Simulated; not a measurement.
# λ, α²F and ρ(T) of NaBi (P4/mmm), part 2 of 3

Question: is the lattice of NaBi (P4/mmm) stable, and if so, what are its coupling constant and resistivity?

DFT PBEsol, scalar-relativistic, plane waves, PAW.

So far. Step 3 (Relaxing tightly for phonons): The largest force is now zero by symmetry and the largest stress component 0.0089 GPa, small enough for phonons. Step 4 (Phonons by linear response: q 1×1×1, k 5×5×3): The optical modes at the zone centre lie at 101 and 169 cm⁻¹. The relaxed cell has a = 3.381, c = 4.841 Å (conventional setting).

### Step 5. Electron–phonon run: q 1×1×1, k 5×5×3, scattering 8×8×8

A first run on coarse meshes.

File input.yaml:

```yaml
crystal:
  lattice:
    - [3.3814033219, 0.0, 0.0]
    - [0.0, 3.3814033219, 0.0]
    - [0.0, 0.0, 4.8413209225]
  atoms:
    - { symbol: Na, position: [0.5, 0.5, 0.5] }
    - { symbol: Bi, position: [0.0, 0.0, 0.0] }
kpoints:
  mp_grid: { grid: [5, 5, 3] }
hamiltonian:
  xc: pbesol
scf:
  occupations: { method: methfessel_paxton, width: 0.2 }
output:
  eigenvalues: true
phonons:
  method: dfpt
  qmesh: [1, 1, 1]
  temperatures: { t_max: 1000, t_step: 50 }
  qpath:
    path:
      - [[0.0, 0.0, 0.0], [0.0, 0.5, 0.0], [0.5, 0.5, 0.0], [0.0, 0.0, 0.0], [0.0, 0.0, 0.5], [0.0, 0.5, 0.5], [0.5, 0.5, 0.5], [0.0, 0.0, 0.5]]
      - [[0.0, 0.5, 0.0], [0.0, 0.5, 0.5]]
      - [[0.5, 0.5, 0.0], [0.5, 0.5, 0.5]]
    npoints: 10
  electrical_resistivity:
    mesh: [8, 8, 8]
    temperatures: [20.0, 50.0, 80.0, 100.0, 150.0, 200.0, 273.0, 300.0, 400.0, 500.0, 600.0, 800.0]
  superconductivity: { mesh: [8, 8, 8], eliashberg_equations: false }
  electron_occupations: "off"
```

The run is started by

```bash
$ dft run input.yaml --threads 4 --pin off --max-ram 10240MiB --backend cpu --events-out ev --progress --plain --runs-dir out
```

Numbers of over 12 decimals in the logs are rounded to 6 here.

Log:

```text
[...]
Crystal: 2 atoms, lattice volume = 55.355 Å³
Basis set: ecut = 420 eV, 1065 PW (Γ), exchange–correlation on 48×48×72 points (8 copies of the dense FFT grid, shifted against one another)
Bands: 16, of which v1, the nominal top of the filled ones, is band 12 counted from 1 (11 counted from 0)
Symmetry: 16 space group operations
k-points: 18 of 75 (irreducible under 8 space group operations)
[...]
SCF iter   1: F=—  HF=-13718.307403 eV  |F-HF|=—  |Δ(HF+E_count)|=         —  Δρ=3.84e-3  dr2=1.42e-2  ethr=1.77e-3  ⟨swp⟩=4.8  Hψ=1270  notcnv=0
[...]
SCF iter  11: F=-13718.302628 eV  HF=-13718.302628 eV  |F-HF|=5.46e-12  |Δ(HF+E_count)|=  9.09e-12  S|Δr|=    0.00e0  Δρ=3.87e-8  dr2=1.01e-12  ethr=1.00e-12  ⟨swp⟩=6.3  Hψ=1285  notcnv=0
SCF 1 converged in 11 iterations: F = -13718.302628 eV  dr2 = 1.01e-12
[...]
k-points: 12 of 75
SCF iter   1: F=—  HF=-13718.307159 eV  |F-HF|=—  |Δ(HF+E_count)|=         —  Δρ=3.85e-3  dr2=1.43e-2  ethr=1.77e-3  ⟨swp⟩=4.8  Hψ=838  notcnv=0
[...]
SCF iter  11: F=-13718.302628 eV  HF=-13718.302628 eV  |F-HF|=3.64e-12  |Δ(HF+E_count)|=  5.46e-12  S|Δr|=    0.00e0  Δρ=3.34e-8  dr2=7.22e-13  ethr=1.00e-12  ⟨swp⟩=3.0  Hψ=413  notcnv=0
SCF 2 converged in 11 iterations: F = -13718.302628 eV  dr2 = 7.22e-13
NSCF: frozen V_eff on 75 k-points
SCF converged after 11 iterations
[...]
Free energy (F): -13718.302628 eV
[...]
Internal energy: -13718.293888 eV  (E = F + TS)
E sigma→0 (E₀):  -13718.300443 eV
Entropy (-TS):   -0.008740 eV (-4.370 meV/atom)
Fermi energy:    7.842892 eV
[...]
--- Band table (eV; the first three rows and the last of 18) ---
  k-point 0: bands = [... 8 lower, -14.5223, -4.1908, 5.8139, 8.3324, 10.8509, 10.8509, 14.1423, 14.6578]
  k-point 1: bands = [... 8 lower, -14.5218, -4.0489, 3.9590, 10.9779, 10.9779, 12.0475, 14.4670, 15.2310]
  k-point 2: bands = [... 8 lower, -14.5203, -3.7610, 6.2751, 7.1553, 9.0324, 11.3184, 14.7619, 15.7842]
  k-point 17: bands = [... 8 lower, -14.4622, -1.3377, 5.6538, 5.6928, 7.3950, 11.5236, 11.9099, 12.0240]
[...]
ASR residual: 1.458e-5 → 0.000e0 eV/Å²; symmetrization residual: 9.125e-8 eV/Å²
  ASR residual per site (eV/Å²): 1.46e-5 1.42e-5
  Γ frequencies (cm⁻¹): 0.00 0.00 0.00 101.00 101.00 168.51
--- Phonons (arbitrary-q DFPT): 1 irreducible q on the 1×1×1 mesh ---
[...]
interpolated dispersion: 93 rows × 6 modes
[...]
--- Electrical resistivity: potentials and phonons of a 1×1×1 supercell ---
  scattering by harmonic phonons alone, with no dipole-dipole term; scattering by other electrons, impurities, surfaces and spin disorder is left out, and so is spin–orbit coupling
  the resistivity is that of a variational response, whose dependence on the energy is improved iteratively
  at the Fermi level of each mesh (of a tensor a third of its trace):
           mesh   spin    states/(eV spin)  plasma energy (eV)         λ      λ_tr    ħω_log (meV)
          8×8×8                     0.3652              6.6920    0.9108    1.1147           4.258
          4×4×4                     8.4075              6.5213    0.8148   12.3389           5.410
  resistivity on the deck's mesh, µΩ·cm:
     T (K)       trace/3  mesh converged            xx            yy            zz    lowest order   relaxation time
     20.00      1.3500e0              no     9.0330e-1     9.0330e-1      2.2435e0        1.6195e0          1.3297e0
     50.00      5.8226e0              no      3.6600e0      3.6600e0      1.0148e1        6.2040e0          5.5139e0
     80.00      9.9991e0              no      6.1804e0      6.1804e0      1.7637e1        1.0576e1          9.4616e0
    100.00      1.2722e1              no      7.8251e0      7.8251e0      2.2514e1        1.3438e1          1.2036e1
    150.00      1.9445e1              no      1.1894e1      1.1894e1      3.4547e1        2.0523e1          1.8392e1
    200.00      2.6133e1              no      1.5942e1      1.5942e1      4.6516e1        2.7588e1          2.4716e1
    273.00      3.5899e1              no      2.1842e1      2.1842e1      6.4014e1        3.7913e1          3.3950e1
    300.00      3.9510e1              no      2.4022e1      2.4022e1      7.0485e1        4.1735e1          3.7365e1
    400.00      5.2876e1              no      3.2092e1      3.2092e1      9.4445e1        5.5895e1          4.9998e1
    500.00      6.6199e1              no      4.0151e1      4.0151e1      1.1830e2        7.0072e1          6.2589e1
    600.00      7.9516e1              no      4.8213e1      4.8213e1      1.4212e2        8.4275e1          7.5169e1
    800.00      1.0607e2              no      6.4346e1      6.4346e1      1.8951e2        1.1277e2          1.0024e2
  mean free path at 20 K (of a tensor a third of its trace): 145 nm by what each carries, 126 by the Fermi surface alone
  Hall coefficient in a weak field at 20 K (a third of the trace): 1.013e-10 m³/C (how far it moves between the two finest meshes is not known); by each state's relaxation time: 8.192e-11 m³/C; by a constant relaxation time: 1.840e-11 m³/C
[...]
the resistivity times a path that all electrons share, by the Fermi surface of the deck's mesh alone (a third of the trace): 1.774e-15 Ω·m²
  not converged in the mesh (λ; λ_tr; the resistivity at 20 K by 45.18 %; the resistivity at 50 K by 90.07 %; the resistivity at 80 K by 88.85 %; the resistivity at 100 K by 82.11 %; the resistivity at 150 K by 75.86 %; the resistivity at 200 K by 71.93 %; the resistivity at 273 K by 64.00 %; the resistivity at 300 K by 60.47 %; the resistivity at 400 K by 55.09 %; the resistivity at 500 K by 51.52 %; the resistivity [...]
  vibrations of 1 cell: unjudged by the run; compare a larger repeat
  the changes of the potential over all sites missed a rigid shift's by 0.00 % (the site terms' by 0.13 %)
  between the force constants' wavevectors the phonons are obtained by Fourier interpolation alone: phonons.electron_occupations is off
--- Superconductivity: potentials and phonons of a 1×1×1 supercell ---
  pairing by harmonic phonons, in the closed forms alone; spin fluctuations are left out, and so is spin–orbit coupling
           mesh         λ    ħω_log (meV)  μ* declared at (meV)
          8×8×8    0.9108           4.258                5.102
          4×4×4    0.8148           5.410                6.768
  λ by the species' shares of the modes' patterns: Na 0.0340, Bi 0.8768
  transition temperature on the deck's mesh (K), isotropic and anisotropic, restricted to the Fermi surface (FSR) and over the full bandwidth (FBW), and the last with the density of states resolved in a narrower window:
        μ*   McMillan   Allen–Dynes      iso. FSR      iso. FBW    aniso. FSR    aniso. FBW  narrow window
      0.08      3.281         3.488             -             -             -             -              -
      0.10      2.954         3.123             -             -             -             -              -
      0.12      2.636         2.773             -             -             -             -              -
      0.13      2.481         2.604             -             -             -             -              -
      0.14      2.328         2.439             -             -             -             -              -
      0.16      2.032         2.121             -             -             -             -              -
      0.20      1.483         1.539             -             -             -             -              -
  not judged without the Eliashberg equations: between neighbouring meshes, the two finest first, λ moves by 10.54 %
  vibrations of 1 cell: unjudged by the run; compare a larger repeat
[...]
```

The job ended after 10 s (4 threads of Arm Neoverse V2, shared host; peak memory 0.66 GiB; 36 s of CPU time).

This step gave:

```
resistivity at 300 K                 : 39.51 μΩ cm, mean of the axes
coupling constant λ                  : 0.9108
density of states at the Fermi level : 0.3652 states/eV a spin and cell
log mean phonon energy ħω_log        : 4.258 meV
transport coupling constant λ_tr     : 1.334, 1.334, 0.6752 (xx, yy, zz)
Drude plasma energy                  : 7.845, 7.845, 3.355 eV (xx, yy, zz)
resistivity times mean free path     : 10.54, 10.54, 32.14 × 10⁻¹⁶ Ω m² (xx, yy, zz)
second-moment phonon energy ħω₂      : 5.102 meV
coupling λ by branch                 : 0.358, 0.358, 0.169, 0.00728, 0.00728, 0.0118 (branches by rank of frequency)
```

Resistivity, by row:

```tsv
T (K)	ρ_xx (μΩ cm)	ρ_yy	ρ_zz	ρ by Ziman's lowest order, mean	ρ by relaxation times, mean	within 2 % of the coarser mesh
20	0.9033	0.9033	2.243	1.62	1.33	no
50	3.66	3.66	10.15	6.204	5.514	no
80	6.18	6.18	17.64	10.58	9.462	no
100	7.825	7.825	22.51	13.44	12.04	no
150	11.89	11.89	34.55	20.52	18.39	no
200	15.94	15.94	46.52	27.59	24.72	no
273	21.84	21.84	64.01	37.91	33.95	no
300	24.02	24.02	70.48	41.73	37.37	no
400	32.09	32.09	94.45	55.89	50	no
500	40.15	40.15	118.3	70.07	62.59	no
600	48.21	48.21	142.1	84.28	75.17	no
800	64.35	64.35	189.5	112.8	100.2	no
```

By its own test the run is not converged in the mesh. λ = 0.911 and 39.5 μΩ cm at 300 K. The run's own test puts 60 % between its two finest meshes on the component of the resistivity at 300 K that moves most, so it is not converged. By the run's own test λ moves by 11 % between its two finest scattering meshes. The zone centre is the only q point.

### Step 6. Resistivity: q 2×2×2, k 6×6×4, scattering 12×12×8

The next rung changes the q mesh, which sets the reach of the force constants and couplings; the k mesh of the density and its response; the scattering mesh, which samples the Fermi surface.

input.yaml, the sections that differ from step 5:

```yaml
kpoints:
  mp_grid: { grid: [6, 6, 4] }
phonons:
  method: dfpt
  qmesh: [2, 2, 2]
  temperatures: { t_max: 1000, t_step: 50 }
  qpath:
    path:
      - [[0.0, 0.0, 0.0], [0.0, 0.5, 0.0], [0.5, 0.5, 0.0], [0.0, 0.0, 0.0], [0.0, 0.0, 0.5], [0.0, 0.5, 0.5], [0.5, 0.5, 0.5], [0.0, 0.0, 0.5]]
      - [[0.0, 0.5, 0.0], [0.0, 0.5, 0.5]]
      - [[0.5, 0.5, 0.0], [0.5, 0.5, 0.5]]
    npoints: 10
  electrical_resistivity:
    mesh: [12, 12, 8]
    temperatures: [20.0, 50.0, 80.0, 100.0, 150.0, 200.0, 273.0, 300.0, 400.0, 500.0, 600.0, 800.0]
  superconductivity: { mesh: [12, 12, 8] }
# crystal, hamiltonian, scf, output: as in step 5
```

Log:

```text
[...]
Crystal: 2 atoms, lattice volume = 55.355 Å³
Basis set: ecut = 420 eV, 1065 PW (Γ), exchange–correlation on 48×48×72 points (8 copies of the dense FFT grid, shifted against one another)
Bands: 16, of which v1, the nominal top of the filled ones, is band 12 counted from 1 (11 counted from 0)
Symmetry: 16 space group operations
k-points: 30 of 144
[...]
gaps at the Fermi level over the full bandwidth under μ* = 0.1, 0.686 K: 0.182 to 0.614 meV
[...]
not converged in the mesh (λ, the transition temperature): between neighbouring meshes, the two finest first, λ moves by 3.75 % and the anisotropic transition temperature over the full bandwidth at μ* = 0.13 by 24.99 %; converged means that the two finest part by at most 2.00 % and 5.00 %
  vibrations of 8 cells: unjudged by the run; compare a larger repeat
[...]
[key lines of the parts left out:]
SCF converged after 10 iterations
Free energy (F): -13718.506699 eV
Fermi energy:    8.049070 eV
```

The job ended after 42 s (4 threads; peak memory 0.69 GiB).

Numbers from this step:

| Quantity | Value |
| --- | --- |
| zero point energy | 0.03360 eV/cell |
| share of imaginary modes in the plain interpolation between solved wavevectors | 0 |
| highest frequency, solved or plainly interpolated | 174.4 cm⁻¹ |
| Debye temperature (second moment) | 193 K |
| resistivity at 300 K | 32.16 μΩ cm, mean of the axes |
| coupling constant λ | 0.6976 |
| density of states at the Fermi level | 0.3453 states/eV a spin and cell |
| log mean phonon energy ħω_log | 5.614 meV |
| transport coupling constant λ_tr | 1.017, 1.017, 0.5832 (xx, yy, zz) |
| Drude plasma energy | 7.964, 7.964, 3.353 eV (xx, yy, zz) |
| resistivity times mean free path | 10.63, 10.63, 33.06 × 10⁻¹⁶ Ω m² (xx, yy, zz) |
| second-moment phonon energy ħω₂ | 6.583 meV |
| coupling λ by branch | 0.203, 0.19, 0.271, 0.00716, 0.0134, 0.0124 (branches by rank of frequency) |

The Eliashberg function α²F by phonon energy; read off at these points:

```tsv
phonon energy (meV)	α²F	α²F tr
0.5	0	0
1.0	2.4e-4	1.4e-4
1.5	0.00179	9.3e-4
2.0	0.00611	0.00304
2.5	0.0112	0.00588
3.0	0.0191	0.0120
3.5	0.0329	0.0251
4.0	0.116	0.109
4.5	0.269	0.251
5.0	0.487	0.528
5.5	1.33	1.84
6.0	0.689	1.05
6.5	0.490	0.673
7.0	0.133	0.202
7.5	0.00161	0.00308
8.0	0	0
8.5	0	0
9.0	0	0
9.5	0	0
10.0	0	0
10.5	6.4e-5	6.4e-5
11.0	0.00168	0.00162
11.5	0.00434	0.00408
12.0	0.00712	0.00672
12.5	0.0128	0.00968
13.0	0.0150	0.00876
13.5	0.0122	0.00822
14.0	0.0142	0.00919
14.5	0.0182	0.0110
15.0	0.0186	0.0106
15.5	0.0160	0.0098
16.0	0.0169	0.0102
16.5	0.0190	0.0112
17.0	0.0202	0.012
17.5	0.0210	0.0122
18.0	0.0369	0.0268
18.5	0.0577	0.0504
19.0	0.0775	0.0691
19.5	0.0884	0.0689
20.0	0.0442	0.0316
20.5	0.0332	0.0196
21.0	0.0393	0.0208
21.5	0.00819	0.00338
```

Some states were left unconverged by the eigensolver. By its own test the run is not converged in the mesh. λ = 0.698 and 32.2 μΩ cm at 300 K, against 0.911 and 39.5 in the run with q 1×1×1, k 5×5×3, scattering 8×8×8 (-23.4 % and -18.6 %). N(E_F) moves by -5.4 % and the coupling-weighted phonon energy by +29.0 %; λ goes as N/ω², which would give -43.2 % if the matrix elements stayed. The run's own test puts 27 % between its two finest meshes on the component of the resistivity at 300 K that moves most, more than that change.

### Step 7. Electron–phonon run: q 3×3×2, k 9×9×6, scattering 12×12×8

The next rung changes the q mesh, which sets the reach of the force constants and couplings; the k mesh of the density and its response; the phonon self-energy between the q points, now taken in.

input.yaml, as its differences from that of step 6:

```diff
@@ -9,3 +9,3 @@
 kpoints:
-  mp_grid: { grid: [6, 6, 4] }
+  mp_grid: { grid: [9, 9, 6] }
 hamiltonian:
@@ -18,3 +18,3 @@
   method: dfpt
-  qmesh: [2, 2, 2]
+  qmesh: [3, 3, 2]
   temperatures: { t_max: 1000, t_step: 50 }
```

Log:

```text
[...]
Crystal: 2 atoms, lattice volume = 55.355 Å³
Basis set: ecut = 420 eV, 1065 PW (Γ), exchange–correlation on 48×48×72 points (8 copies of the dense FFT grid, shifted against one another)
Bands: 16, of which v1, the nominal top of the filled ones, is band 12 counted from 1 (11 counted from 0)
Symmetry: 16 space group operations
k-points: 60 of 486
[...]
0.13      1.078         1.108         0.973         0.973         2.477         2.480          2.480
      0.14      0.948         0.973         0.846         0.846         2.369         2.371          2.371
      0.16      0.713         0.730         0.624         0.625         2.171         2.174          2.174
      0.20      0.350         0.357         0.302         0.303         1.846         1.848          1.848
[...]
vibrations of 18 cells: unjudged by the run; compare a larger repeat
[...]
[key lines of the parts left out:]
SCF converged after 11 iterations
Free energy (F): -13718.522441 eV
Fermi energy:    7.718712 eV
```

The job ended after 3.2 min (4 threads; peak memory 2.2 GiB; 12 min of CPU time).

Numbers from this step:

```
zero point energy                                 : 0.03599 eV/cell
highest frequency, solved or plainly interpolated : 172.4 cm⁻¹
Debye temperature (second moment)                 : 200 K
resistivity at 300 K                              : 23.42 μΩ cm, mean of the axes
coupling constant λ                               : 0.6092
density of states at the Fermi level              : 0.3317 states/eV a spin and cell
log mean phonon energy ħω_log                     : 5.46 meV
transport coupling constant λ_tr                  : 1.11, 1.11, 0.3925 (xx, yy, zz)
Drude plasma energy                               : 7.938, 7.938, 3.359 eV (xx, yy, zz)
resistivity times mean free path                  : 10.78, 10.78, 34.19 × 10⁻¹⁶ Ω m² (xx, yy, zz)
second-moment phonon energy ħω₂                   : 6.907 meV
coupling λ by branch                              : 0.343, 0.133, 0.104, 0.00635, 0.0123, 0.0119 (branches by rank of frequency)
```

Solved on the 3×3×2 mesh alone; all other wavevectors are interpolated. The phonon branches at the labelled points (cm⁻¹):

```tsv
point	branch 1	branch 2	branch 3	branch 4	branch 5	branch 6
Γ	0	0	0	105	105	164
halfway	26	36	53	97	142	156
X	41	59	72	88	146	172
halfway	62	65	72	134	144	169
M	71	77	77	141	166	166
halfway	43	51	69	137	138	151
Γ	0	0	0	105	105	164
halfway	22	22	40	101	101	158
Z	32	32	60	97	97	152
halfway	39	44	56	93	139	154
R	45	52	56	89	156	170
halfway	61	66	66	131	150	166
A	67	82	82	142	162	162
halfway	52	56	58	134	137	152
Z	32	32	60	97	97	152
jump to X	41	59	72	88	146	172
halfway	43	58	62	88	151	171
R	45	52	56	89	156	170
jump to M	71	77	77	141	166	166
halfway	69	80	80	142	164	164
A	67	82	82	142	162	162
```

The phonon branches as a text plot (rows in cm⁻¹):

```
    169 |     ********                  *****           ******
    162 |*** *      * **   ******      *     ****             ***
    154 |   *      *    * *      ***********     * *****  ***
    147 |    ******     **            *     **   **     **
    140 |          *****                      *** **         ****
    133 |  *      *                         *      *
    126 |                 *          *              *
    119 |        *         *        *      *         *
    111 | *                 *                        *
    104 |**                  ****                     *
     97 |  **   *                *****    *            *
     90 |    ***                      ****              *****
     83 |                                     ***              **
     75 |         ********                   *   *           **
     68 |    ************                   * ****      **   ****
     61 |   * *****     ***       **       ***    **   ****
     54 |        *       * *     *  *******        ****    **
     47 |  * *  *                     *****         **    ***
     40 |   * **          * *   *   ****             ** **
     32 |  ***            **      ***                 **
     25 | **               *    **
     18 |                   ** *
     11 |**                 ** *
      4 |*                   **
         Γ     X     M        Γ   Z      R     A       Z|X R|M  A
```

Some states were left unconverged by the eigensolver. By its own test the run is not converged in the mesh. λ = 0.609 and 23.4 μΩ cm at 300 K, against 0.698 and 32.2 in the run with q 2×2×2, k 6×6×4, scattering 12×12×8 (-12.7 % and -27.2 %). The run's own test puts 29 % between its two finest meshes on the component of the resistivity at 300 K that moves most, more than that change; on the next coarser mesh the mean ρ changes by -32.7 % between the two runs, against -27.2 % on the finest. By the run's own test λ moves by 15 % between its two finest scattering meshes.

[end of part 2 of 3]

[Logs are printed without paths, hosts, clocks, repeated set-up lines and the standing remarks that a program may print on its own settings, such as how far it seeks lower states.]

[Hosts, paths, dates, database ids (printed as entryN), source tags and the programs' standing remarks are cut or masked in the printed files.]
